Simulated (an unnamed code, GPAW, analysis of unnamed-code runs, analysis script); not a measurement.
Entries from a set of simulations; values are calculated unless marked as measured.

## V_Br in LiBr (Fm-3m): levels and formation energies (GPAW)

The cell holds 53 atoms: 27 Li and 26 Br. Cell: a = 11.481 Å, b = 11.481 Å, c = 11.481 Å, α = 60.0°, β = 60.0°, γ = 60.0°. It derives from LiBr (space group Fm-3m). Nearest the centre at fractional (0.500, 0.500, 0.500): Li44 at 2.98 Å, Li28 at 2.98 Å, Li46 at 2.98 Å, Li32 at 2.99 Å, Li50 at 2.99 Å, Li34 at 2.99 Å, Br22 at 3.75 Å, Br26 at 3.76 Å. The cell carries charge +1.

| Property | Result |
| --- | --- |
| method | GPAW plane-wave PAW DFT, PBEsol; relaxation of all atoms of a defect supercell at fixed charge in a uniform background (and 4 further levels or steps) |
| program | GPAW 26.7.0 and analysis script |
| settings of one run | k points one point (1/4, 1/4, 1/4), mode pw, nbands 112, convergence density: 1e-05, forces: 0.001, cutoff 550 eV, twin task dl-b0935d5c293bd1b9, cell from the host's, relaxed in a run of its own |
| cost | 6 runs, 1.5 h in all on 4 MPI ranks of Arm Neoverse N1, shared host (the runs of this entry) |
| notes | The cell carries charge +1 in a uniform background. What this leaves open: PBEsol makes the gap too small and tends to spread out bound carriers. |
| gap of the host | 4.98 eV |
| level (plus 1/0) | 3.82 eV above the valence top |
| level (0/minus 1) | 4.03 eV above the valence top |
| formation energy at charge plus 1, Fermi level at the valence top, the exchanged atoms from their elements | 0.19 eV |
| formation energy at charge 0, Fermi level at the valence top, the exchanged atoms from their elements | 4.01 eV |
| formation energy at charge minus 1, Fermi level at the valence top, the exchanged atoms from their elements | 8.05 eV |

With GPAW, V_Br has (+1/0) at 3.82 and (0/−1) at 4.03 eV above the valence top, in a gap of 4.98 eV (charges −1 to +1 were run). The largest correction, 0.364 eV at charge −1, is 0.161 eV from the point charge and 0.203 eV from the shift.

[Hosts, paths, dates, database ids (printed as entryN), source tags and the programs' standing remarks are cut or masked in the printed files.]
